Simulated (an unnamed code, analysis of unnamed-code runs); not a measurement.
## V_O (F centre) (0) in a 72-atom cell of SiO2 (P3_121)

Aim: the structure, spin and electronic states of V_O (F centre) in SiO2 (P3_121) with charge 0. The model is a cell of 72 host atoms with 1 O taken out.

Program: the unnamed code. Level of theory: plane-wave PAW DFT, LDA; relaxation and single points of a defect supercell. Results are calculated unless marked as measured.

## (1) The structure

The cell holds 71 atoms: 24 Si and 47 O. Cell: a = 9.736 Å, b = 9.736 Å, c = 10.733 Å, α = 90.0°, β = 90.0°, γ = 120.0°. It derives from SiO2 (space group P3_121). Nearest the centre at fractional (0.294, 0.432, 0.556): Si12 at 1.61 Å, Si27 at 1.61 Å, O30 at 2.61 Å, O13 at 2.61 Å, O6 at 2.62 Å, O31 at 2.63 Å, O17 at 2.65 Å, O7 at 2.65 Å.

Structure file:

```xyz
71
Lattice="9.7358 0.0000 0.0000 -4.8679 8.4314 0.0000 0.0000 0.0000 10.7330" Properties=species:S:1:pos:R:3 pbc="T T T"
Si    2.2631    0.0000    1.7888
Si   -1.1316    1.9599    3.5777
Si    1.3024    2.2558    0.0000
O     1.3305    1.1629    1.1859
O     3.1955    0.5708    2.9747
O     2.7758    2.4820    4.7635
O     0.3419    1.7337    4.1806
O    -1.1034    3.0528    2.3918
O     0.7616    3.6449    0.6029
Si    2.2631    0.0000    7.1553
Si   -1.1316    1.9599    8.9441
Si    1.3024    2.2558    5.3665
O     1.3305    1.1629    6.5524
O     3.1955    0.5708    8.3412
O     2.7758    2.4820   10.1300
O     0.3419    1.7337    9.5471
O    -1.1034    3.0528    7.7582
Si   -0.1708    4.2157    1.7888
Si   -3.5655    6.1756    3.5777
Si   -1.1316    6.4715    0.0000
O    -1.1034    5.3786    1.1859
O     0.7616    4.7865    2.9747
O     0.3419    6.6977    4.7635
O    -2.0921    5.9494    4.1806
O    -3.5374    7.2685    2.3918
O    -1.6724    7.8606    0.6029
Si   -0.1708    4.2157    7.1553
Si   -3.5655    6.1756    8.9441
Si   -1.1316    6.4715    5.3665
O    -1.1034    5.3786    6.5524
O     0.7616    4.7865    8.3412
O     0.3419    6.6977   10.1300
O    -2.0921    5.9494    9.5471
O    -3.5374    7.2685    7.7582
O    -1.6724    7.8606    5.9694
Si    7.1310    0.0000    1.7888
Si    3.7363    1.9599    3.5777
Si    6.1703    2.2558    0.0000
O     6.1984    1.1629    1.1859
O     8.0634    0.5708    2.9747
O     7.6437    2.4820    4.7635
O     5.2097    1.7337    4.1806
O     3.7644    3.0528    2.3918
O     5.6295    3.6449    0.6029
Si    7.1310    0.0000    7.1553
Si    3.7363    1.9599    8.9441
Si    6.1703    2.2558    5.3665
O     6.1984    1.1629    6.5524
O     8.0634    0.5708    8.3412
O     7.6437    2.4820   10.1300
O     5.2097    1.7337    9.5471
O     3.7644    3.0528    7.7582
O     5.6295    3.6449    5.9694
Si    4.6971    4.2157    1.7888
Si    1.3024    6.1756    3.5777
Si    3.7363    6.4715    0.0000
O     3.7644    5.3786    1.1859
O     5.6295    4.7865    2.9747
O     5.2097    6.6977    4.7635
O     2.7758    5.9494    4.1806
O     1.3305    7.2685    2.3918
O     3.1955    7.8606    0.6029
Si    4.6971    4.2157    7.1553
Si    1.3024    6.1756    8.9441
Si    3.7363    6.4715    5.3665
O     3.7644    5.3786    6.5524
O     5.6295    4.7865    8.3412
O     5.2097    6.6977   10.1300
O     2.7758    5.9494    9.5471
O     1.3305    7.2685    7.7582
O     3.1955    7.8606    5.9694
```

The host's dielectric constants go in as inputs: (2.48, 2.48, 2.52) for the electrons alone, (4.62, 4.62, 4.84) with the ions, from a response run on this crystal (DFPT, PBEsol) at that run's own cell.

The cell's shortest repeat is 9.7 Å.

## (2) Relaxation, LDA

Each atom starts 0.05 Å or so off its site in a random direction. Forces are taken at the zone centre alone.

q0.relax_smeared/input.yaml

```yaml
crystal:
  lattice:
    - [4.86787855, 0.0, 0.0]
    - [-2.43393927, 4.21570649, 0.0]
    - [0.0, 0.0, 5.36648078]
  atoms:
    - { symbol: Si, position: [0.46491166, 0.0, 0.33333333] }
    - { symbol: Si, position: [0.0, 0.46491166, 0.66666667] }
    - { symbol: Si, position: [0.53508834, 0.53508834, 0.0] }
    - { symbol: O, position: [0.41124689, 0.27585145, 0.22098078] }
    - { symbol: O, position: [0.72414855, 0.13539543, 0.55431411] }
    - { symbol: O, position: [0.86460457, 0.58875311, 0.88764744] }
    - { symbol: O, position: [0.27585145, 0.41124689, 0.77901922] }
    - { symbol: O, position: [0.13539543, 0.72414855, 0.44568589] }
    - { symbol: O, position: [0.58875311, 0.86460457, 0.11235256] }
  supercell: [2, 2, 2]
  defects: [{ vacancy: 17 }]
basis:
  ecutwfc: 420
  xc_grid: 2
hamiltonian:
  xc: lda
kpoints:
  mp_grid: { grid: [1, 1, 1] }
scf:
  occupations: { method: fermi_dirac, width: 0.01 }
  max_iter: 100
output:
  forces: true
  charged_corrections: { epsilon: [2.48, 2.48, 2.52], static_epsilon: [4.62, 4.62, 4.84] }
relax:
  f_tol: 0.01
  max_steps: 80
  random_displacement: { amplitude: 0.05, seed: 4898 }
checkpoint:
  write: "../q0.relax_smeared.run"
  compress: false
  write_wavefunctions: true
  write_every: 100000
```

The run is started by

```console
$ dft run input.yaml --threads 8 --pin off --max-ram 14131MiB --backend cpu --events-out ev --progress --plain --runs-dir out
```

Numbers of over 12 decimals in the logs are rounded to 6 here.

Log:

```text
[... repeated set-up lines and file paths are left out, and long positions are rounded to six places ...]
Engine: dft, aarch64-unknown-linux-gnu
Pseudopotentials: kind: paw
Pseudopotential: Si, paw, valence charge 4, recommended cutoff 420 eV (normal), Si.paw
Pseudopotential: O, paw, valence charge 6, recommended cutoff 420 eV (normal), O.paw
Functional definition: SPW92
  exchange = slater_x
  correlation = pw_c
Crystal: 71 atoms, lattice volume = 881.028 Å³
Basis set: ecut = 420 eV, 17231 PW (Γ), exchange–correlation on 144×144×144 points (8 copies of the dense FFT grid, shifted against one another)
Bands: 260, of which v1, the nominal top of the filled ones, is band 189 counted from 1 (188 counted from 0)
Symmetry: 1 space group operations
k-points: 1
Non-local potential: Si, projectors of the file, l = 0: 2, l = 1: 2, l = 2: 2
Non-local potential: O, projectors of the file, l = 0: 2, l = 1: 2, l = 2: 1
PAW form: soft (Blöchl's): semilocal exchange-correlation on the pseudo side does not see the compensation charge
PAW frozen core: Si, regenerated for the run's functional, and the local potential with it (the file was generated under x = pbe(κ = 0.804, μ = 0.219515), c = pbe(β = 0.066725))
PAW frozen core: O, regenerated for the run's functional, and the local potential with it (the file was generated under x = pbe(κ = 0.804, μ = 0.219515), c = pbe(β = 0.066725))
PAW one-centre angular grid: Si, 110 points (default); XC on 64 Gauss nodes
PAW one-centre angular grid: O, 110 points (default); XC on 64 Gauss nodes
Initial density: superposition of atomic densities (neutral atoms: chi_scale 0, normalization atom), corrected by the library's trained network
Initial wavefunctions: pseudopotential atomic-orbital guess
Functional: x = slater, c = lda
SCF iter   1: F=—  HF=-40784.019714 eV  |F-HF|=—  |Δ(HF+E_count)|=         —  Δρ=1.38e-2  dr2=1.53e0  ethr=1.77e-3  ⟨swp⟩=8.0  Hψ=1356  notcnv=0  defer=4
preconditioner: auto → Resta (q_TF=auto, 2.369 Å⁻¹)  ε∞=3.2  [insulator: Δε(μ)=3.999 eV  Ē_g=16.424 eV  σ=0.010 eV  W_gap=1.00  n_scr=212 (ndim 8)  ℏωp=24.3 eV  f_vac=0.096  D(μ)=0.00/eV (n_scr^D=0)  ε∞_Penn≈3.2]
SCF iter   2: F=—  HF=-40783.584263 eV  |F-HF|=—  |Δ(HF+E_count)|=   4.35e-1  Δρ=3.69e-3  dr2=5.05e-2  ethr=4.04e-4  ⟨swp⟩=2.0  Hψ=445  notcnv=0  defer=67
SCF iter   3: F=—  HF=-40783.572713 eV  |F-HF|=—  |Δ(HF+E_count)|=   1.15e-2  Δρ=1.75e-3  dr2=1.82e-2  ethr=1.34e-5  ⟨swp⟩=3.0  Hψ=341  notcnv=0  defer=67
SCF iter   4: F=—  HF=-40783.568006 eV  |F-HF|=—  |Δ(HF+E_count)|=   4.71e-3  Δρ=3.09e-4  dr2=7.62e-4  ethr=4.81e-6  ⟨swp⟩=3.0  Hψ=378  notcnv=0  defer=67
SCF iter   5: F=—  HF=-40783.568267 eV  |F-HF|=—  |Δ(HF+E_count)|=   2.61e-4  Δρ=1.60e-4  dr2=1.92e-4  ethr=2.02e-7  ⟨swp⟩=2.0  Hψ=444  notcnv=0  defer=67
SCF iter   6: F=—  HF=-40783.568267 eV  |F-HF|=—  |Δ(HF+E_count)|=   4.94e-7  Δρ=5.63e-5  dr2=2.64e-5  ethr=5.07e-8  ⟨swp⟩=3.0  Hψ=377  notcnv=0  defer=67
SCF iter   7: F=-40783.568267 eV  HF=-40783.568268 eV  |F-HF|=1.24e-6  |Δ(HF+E_count)|=   1.38e-6  Δρ=1.76e-5  dr2=2.39e-6  ethr=6.61e-10  ⟨swp⟩=3.0  Hψ=967  notcnv=0
SCF 1 converged in 7 iterations: F = -40783.568267 eV  dr2 = 2.39e-6
  greatest PAW one-centre occupation: 0.864 electrons in one spin orbital (limit 2), on the O atom at site 5 (counted from 0), in its partial waves of l = 0
relax step   1: F+E_penalty+E_count = -40783.56826691 eV  Δ(F+E_penalty+E_count) = +0.000e0 eV  max|allowed force component| = 4.474e0 eV/Å  Δτ_max = 0.0000 Å  (7 SCF iters, dr2 threshold 2.50e-6 eV, accepted)
[... the SCF cycles and remarks between the steps are left out from here to the last step ...]
relax step   2: F+E_penalty+E_count = -40785.72428310 eV  Δ(F+E_penalty+E_count) = -2.156e0 eV  max|allowed force component| = 2.591e0 eV/Å  Δτ_max = 0.1710 Å  (6 SCF iters, dr2 threshold 1.00e-4 eV, accepted)
relax step   3: F+E_penalty+E_count = -40786.87951908 eV  Δ(F+E_penalty+E_count) = -1.155e0 eV  max|allowed force component| = 1.466e0 eV/Å  Δτ_max = 0.1949 Å  (6 SCF iters, dr2 threshold 1.00e-4 eV, accepted)
relax step   4: F+E_penalty+E_count = -40787.17581448 eV  Δ(F+E_penalty+E_count) = -2.963e-1 eV  max|allowed force component| = 4.323e-1 eV/Å  Δτ_max = 0.2000 Å  (6 SCF iters, dr2 threshold 1.00e-4 eV, accepted)
relax step   5: F+E_penalty+E_count = -40787.21221727 eV  Δ(F+E_penalty+E_count) = -3.640e-2 eV  max|allowed force component| = 1.154e-1 eV/Å  Δτ_max = 0.0915 Å  (6 SCF iters, dr2 threshold 1.62e-5 eV, accepted)
relax step   6: F+E_penalty+E_count = -40787.21645408 eV  Δ(F+E_penalty+E_count) = -4.237e-3 eV  max|allowed force component| = 6.387e-2 eV/Å  Δτ_max = 0.0538 Å  (7 SCF iters, dr2 threshold 9.48e-7 eV, accepted)
relax step   7: F+E_penalty+E_count = -40787.21741878 eV  Δ(F+E_penalty+E_count) = -9.647e-4 eV  max|allowed force component| = 1.560e-2 eV/Å  Δτ_max = 0.0120 Å  (6 SCF iters, dr2 threshold 2.91e-7 eV, accepted)
SCF iter   1: F=—  HF=-40787.217351 eV  |F-HF|=—  |Δ(HF+E_count)|=         —  Δρ=2.65e-4  dr2=3.67e-4  ethr=1.01e-6  ⟨swp⟩=5.0  Hψ=624  notcnv=0  defer=62
SCF iter   2: F=—  HF=-40787.217258 eV  |F-HF|=—  |Δ(HF+E_count)|=   9.27e-5  Δρ=1.42e-4  dr2=1.05e-4  ethr=9.72e-8  ⟨swp⟩=1.0  Hψ=299  notcnv=0  defer=62
SCF iter   3: F=—  HF=-40787.217205 eV  |F-HF|=—  |Δ(HF+E_count)|=   5.25e-5  Δρ=2.89e-5  dr2=4.70e-6  ethr=2.78e-8  ⟨swp⟩=2.0  Hψ=352  notcnv=0  defer=62
SCF iter   4: F=—  HF=-40787.217481 eV  |F-HF|=—  |Δ(HF+E_count)|=   2.75e-4  Δρ=9.21e-6  dr2=4.49e-7  ethr=1.24e-9  ⟨swp⟩=2.0  Hψ=381  notcnv=0  defer=62
SCF iter   5: F=-40787.217481 eV  HF=-40787.217481 eV  |F-HF|=1.27e-8  |Δ(HF+E_count)|=   1.16e-8  Δρ=2.20e-6  dr2=4.05e-8  ethr=2.65e-11  ⟨swp⟩=5.0  Hψ=784  notcnv=0
SCF 8 converged in 5 iterations: F = -40787.217481 eV  dr2 = 4.05e-8
relax step   8: F+E_penalty+E_count = -40787.21748079 eV  Δ(F+E_penalty+E_count) = -6.201e-5 eV  max|allowed force component| = 4.475e-3 eV/Å  Δτ_max = 0.0037 Å  (5 SCF iters, accepted)
NSCF: frozen V_eff on 1 k-points
the band table was solved once a step of the walk had ended and its energy, with any forces and stress, was formed, with the checks that follow a solve (1223 applications of the Hamiltonian). They found nothing against the state; [...]
SCF converged after 5 iterations
Free energy (F): -40787.217481 eV
Harris-Foulkes:  -40787.217481 eV  (|F-HF|=1.27e-8)
Internal energy: -40787.217481 eV  (E = F + TS)
E sigma→0 (E₀):  -40787.217481 eV
Fermi energy:    5.583520 eV
--- Per-component energies (eV) ---
  E_band       = -1642.528855
  E_kinetic    = 9436.589522
  E_local      = -22919.575096  (includes V_loc(G=0)·N_el)
  E_nonlocal   = 2964.568416
  E_hartree    = 8147.138070
  E_xc         = -4748.769531
  E_vxc        = -5549.062868  (∫ρ·V_xc dr)
  E_paw        = -18644.307733  (= ΣΔE_a)
  E_vpaw       = -1869.441851  (= ΣTr[D̂ρ^β])
  E_aug_tail   = 0.124659  (compensation charges beyond the density's cutoff)
  E_ewald      = -15029.565035
  E_core_change = 6.579247  (= ΣΔE_core)
  E_smearing   = -0.000000  (= −TS)
  E_closure    = 0.000000  (closes the sum)
  Σ components = -40787.217481   (vs F -40787.217481, Δ=0.00e0)
--- Forces (eV/Å), atoms counted from 1 ---
  atom   1  Si    -0.00116997     0.00102758     0.00109884
  atom   2  Si     0.00051192     0.00001210     0.00041857
  [... 3 atoms left out ...]
  atom   6  O     -0.00120801     0.00035724     0.00093911
  atom   7  O     -0.00137351     0.00061896    -0.00046476
  [... 4 atoms left out ...]
  atom  12  Si     0.00426755    -0.00355726    -0.00185119
  atom  13  O     -0.00086431    -0.00044217    -0.00072663
  [... 3 atoms left out ...]
  atom  17  O      0.00085951     0.00053047    -0.00106320
  [... 4 atoms left out ...]
  atom  22  O     -0.00049973     0.00008614     0.00030741
  [... 4 atoms left out ...]
  atom  27  Si    -0.00377385     0.00447461     0.00229688
  [... 2 atoms left out ...]
  atom  30  O      0.00074902    -0.00203996     0.00006147
  atom  31  O      0.00058481     0.00007411     0.00103894
  [... 9 atoms left out ...]
  atom  41  O      0.00028782    -0.00040217     0.00003843
  [... 30 atoms left out ...]
  max |Σ_I F_I| component: 3.79e-5 eV/Å
--- Band table (eV) ---
  k-point 0: bands = ["-16.8166", "-16.3643", "-16.3396", "-16.3009", [... 252 left out ...] "13.9267", "14.0039", "14.0750", "14.1082"]
--- Relaxed structure (8 steps of the walk, 8 accepted, 0 SCFs on fresh bases) ---
  F+E_penalty+E_count = -40787.21748079 eV   max|allowed force component| = 4.475e-3 eV/Å
  atoms:
    - { symbol: Si, position: [0.232808, -0.002446, 0.168262] }
    - { symbol: Si, position: [-0.001337, 0.237239, 0.337318] }
    [... 3 atoms left out ...]
    - { symbol: O, position: [0.430228, 0.317990, 0.445760] }
    - { symbol: O, position: [0.135416, 0.220871, 0.406789] }
    [... 4 atoms left out ...]
    - { symbol: Si, position: [0.267503, 0.281093, 0.516969] }
    - { symbol: O, position: [0.215819, 0.130866, 0.608353] }
    [... 3 atoms left out ...]
    - { symbol: O, position: [0.075456, 0.355332, 0.716555] }
    [... 4 atoms left out ...]
    - { symbol: O, position: [0.368338, 0.572823, 0.276326] }
    [... 4 atoms left out ...]
    - { symbol: Si, position: [0.245978, 0.468195, 0.650356] }
    [... 2 atoms left out ...]
    - { symbol: O, position: [0.227190, 0.603825, 0.579404] }
    - { symbol: O, position: [0.376060, 0.553905, 0.761438] }
    [... 9 atoms left out ...]
    - { symbol: O, position: [0.919406, 0.296918, 0.438921] }
    [... 30 atoms left out ...]
```

It took 20 s on 8 threads of Arm Neoverse V2, shared host; peak memory 0.96 GiB; 2.2 min of CPU time.

Step by step:

```tsv
step	energy less that of the first step (eV)	largest force component (eV/Å)
1	0.0000	4.4738
2	-2.1560	2.5915
3	-3.3113	1.4661
4	-3.6075	0.4323
5	-3.6439	0.1154
6	-3.6482	0.0639
7	-3.6492	0.0156
8	-3.6492	0.0045
```

The atoms that moved most (Å, from the sites as typed, ahead of the random displacement, the mean shift of all atoms taken out):

```tsv
atom	dx	dy	dz	length
O30	0.371	-0.286	-0.332	0.574
Si27	0.281	-0.266	-0.173	0.424
O35	0.054	-0.244	0.157	0.296
O31	0.198	-0.115	-0.167	0.283
O7	-0.104	0.130	0.187	0.251
O6	-0.140	0.201	0.023	0.246
Si12	-0.072	0.116	0.184	0.229
O23	-0.006	0.151	-0.144	0.209
```

The largest force component ends at 0.0045 eV/Å, within the tolerance of 0.01 eV/Å. The energy fell by 3.65 eV, counted from the randomly displaced start.

Neighbours of the ideal centre at the end:

```tsv
atom	distance (Å)
Si27	1.237
Si12	1.424
O30	2.091
O6	2.422
O31	2.438
O7	2.453
O17	2.544
O13	2.696
```

Among the atoms that came to bonding distance: Si12–Si27 2.41 Å (from 3.04).

(Part 1 of 2 ends here.)

[Logs are printed without paths, hosts, clocks, repeated set-up lines and the standing remarks that a program may print on its own settings, such as how far it seeks lower states.]

[Hosts, paths, dates, database ids (printed as entryN), source tags and the programs' standing remarks are cut or masked in the printed files.]

[A defect's name tells the site on which it was built; relaxed atoms can leave that site.]

[For some hosts the program warned that the k-mesh of the response run may be too coarse for force constants and the static dielectric constant; such warnings are not shown here.]
